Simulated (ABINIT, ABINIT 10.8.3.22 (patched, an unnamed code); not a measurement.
## A GW run on NaF (Villiaumite) in ABINIT, with inputs changed

Aim: change inputs of a GW run on NaF (Villiaumite) and see what moves.

Method: PBEsol and many-body steps on it, plane waves, in ABINIT 10.8.3.22 (patched build).

This is a report of a sequence of runs, with most program output left out.

## (1) Set-up

Symmetry: Fm-3m, No. 225, cubic system. Conventional cell: a = 4.640 Å, b = 4.640 Å, c = 4.640 Å, α = 90.00°, β = 90.00°, γ = 90.00°. Nearest to Na lie 6 F at 2.32 Å. Nearest to F lie 6 Na at 2.32 Å. Farther neighbours and most contacts between anions are not listed.

The cell and positions come from the Crystallography Open Database and are kept as given unless a step says otherwise.

## (2) Screening, 4×4×4 mesh, 38 bands, screening to 141.5 eV

This step: ABINIT 10.8.3.22 (patched build); RPA screening on PBEsol, plane waves, norm-conserving pseudopotentials.

The RPA dielectric matrix is built and inverted for each q.

The input, run.abi:

```
acell 3*1.0 Angstrom
rprim 
  -0.000000000000 2.320000000000 2.320000000000
  2.320000000000 -0.000000000000 2.320000000000
  2.320000000000 2.320000000000 -0.000000000000
ntypat 2
znucl 11 9
natom 2
typat 1 2
xred 
  0.000000000000 0.000000000000 0.000000000000
  0.500000000000 0.500000000000 0.500000000000
pp_dirpath "pseudos"
pseudos "Na.upf, F.upf"
ecut 38
ngkpt 4 4 4
nshiftk 1
shiftk 0 0 0
kptopt 1
chksymbreak 0
istwfk *1
occopt 1
irdwfk 1
optdriver 3
nband 38
ecuteps 5.2
inclvkb 2
awtr 1
symchi 1
indata_prefix "in"
outdata_prefix "out"
tmpdata_prefix "tmp"
```

The run is started by

```
$ abinit run.abi > log
```

Wall time 8.5 s (1 MPI rank of Arm Neoverse V2, shared host); peak memory 0.14 GiB.

Numbers from this step:

- ε∞ with local fields, on this mesh, along the program's q direction: 1.817
- the same without local fields: 1.904
- plasma frequency: 29.72 eV
- plane waves in the screening matrix: 113

Local fields lower ε∞ by 5 %. On a Γ-centred mesh this coarse the value itself is usually too large, while a short band sum pulls it down.

## (3) Base

The self-energy is evaluated for the states that the input lists, and the levels follow from it, in one-shot runs by the linearised quasiparticle equation.

This step: G0W0 on PBEsol, plane waves, norm-conserving pseudopotentials.

run.abi: that of step 2 with these lines changed.

```diff
@@ -23,8 +23,15 @@
 irdwfk 1
-optdriver 3
+optdriver 4
 nband 38
+gwcalctyp 0
+ecutsigx 38
+symsigma 1
+nkptgw 1
+kptgw 
+  0.0000000000 0.0000000000 0.0000000000
+bdgw 
+  6 12
 ecuteps 5.2
-inclvkb 2
-awtr 1
-symchi 1
+irdscr 1
+ppmodel 1
 indata_prefix "in"
```

The run is started by

```
$ abinit run.abi > log
```

The job ended after 2.9 s (1 MPI rank; peak memory 0.14 GiB).

This step gave:

```yaml
g0w0_gap_on_the_points_computed: 10.45 eV
starting_gap_on_the_mesh: 6.181 eV
k_of_the_valence_top: 0, 0, 0
k_of_the_conduction_bottom: 0, 0, 0
z_at_the_valence_top: 0.822
z_at_the_conduction_bottom: 0.904
least_direct_g0w0_gap_on_the_computed_points: 10.45 eV
```

The gap on the mesh goes from 6.18 eV to 10.45 eV, a correction of +4.27 eV.

## (4) No symmetry in the self-energy

run.abi: that of step 3 with these lines changed.

```diff
@@ -27,3 +27,3 @@
 ecutsigx 38
-symsigma 1
+symsigma 0
 nkptgw 1
```

The run is started by

```
$ abinit run.abi > log
```

Wall time 13 s (1 MPI rank); peak memory 0.15 GiB.

This step gave:

```
G0W0 gap on the points computed              : 10.45 eV
starting gap on the mesh                     : 6.181 eV
k of the valence top                         : 0, 0, 0
k of the conduction bottom                   : 0, 0, 0
Z at the valence top                         : 0.822
Z at the conduction bottom                   : 0.904
least direct G0W0 gap on the computed points : 10.45 eV
```

Against G0W0 in ABINIT (4×4×4 mesh, 38 bands, screening to 141.5 eV, Godby-Needs plasmon pole), the gap moves by +0.000 eV.

## (5) Contour deformation on a plasmon-pole file

run.abi: that of step 4 with these lines changed.

```diff
@@ -25,5 +25,5 @@
 nband 38
-gwcalctyp 0
+gwcalctyp 2
 ecutsigx 38
-symsigma 0
+symsigma 1
 nkptgw 1
@@ -35,3 +35,2 @@
 irdscr 1
-ppmodel 1
 indata_prefix "in"
```

The run is started by

```
$ abinit run.abi > log
```

It took 1.6 s on 1 MPI rank; peak memory 0.14 GiB.

The run stopped with an error after 1.6 s.

The fault put into this input: contour deformation on a plasmon-pole file.

## (6) Side by side

Times are wall times on 1 MPI rank of Arm Neoverse V2, shared host, good to a factor of about two. A run's time includes the screening step that it read.

| run | mesh | bands | screening cutoff (eV) | DFT gap (eV) | gap on the mesh (eV) | direct (eV) | ε∞ used | time |
| --- | --- | --- | --- | --- | --- | --- | --- | --- |
| base | 4×4×4 | 38 | 141.5 | 6.181 | 10.453 | 10.453 | 1.82 | 11 s |
| no symmetry in the self-energy | 4×4×4 | 38 | 141.5 | 6.181 | 10.453 | 10.453 | 1.82 | 21 s |

## (7) Results

| Quantity | Value |
| --- | --- |
| base | 10.453 eV |
| no symmetry in the self-energy | 10.453 eV |
| known limits | not at the basis limit; coarse k mesh |

No symmetry in the self-energy: no change against base (keys changed: symsigma). Bands and cutoff are finite, so the gap is not at the basis limit. The miss can reach some tenths of an eV and take either sign; the mesh is an error of its own. In the G0W0 runs levels were corrected at 1 k point alone, so a gap called «on the mesh» is the least over those, and an edge elsewhere would be missed. The 4×4×4 mesh is coarse for this cell, which bears on the long-range parts of exchange and screening.

[Paths, hosts, dates, memory and timing lines, banners, echoed tables and standing remarks are left out of the program output.]

[Logs are printed without paths, hosts, clocks, repeated set-up lines and the standing remarks that a program may print on its own settings, such as how far it seeks lower states.]

[Runs of the session that timed out or met a known fault of the program may be left out.]

[Hosts, paths, dates, database ids (printed as entryN), source tags and the programs' standing remarks are cut or masked in the printed files.]

[G0W0 gaps are taken among the corrected bands and points alone; a level outside them can change the order at an edge.]

[Where the unnamed code stands beside ABINIT at settings called matched, ABINIT's density can come from a denser mesh and the files from another edition; pairs whose starting gaps differed by over 0.03 eV were left out, so agreement reads better than it is.]
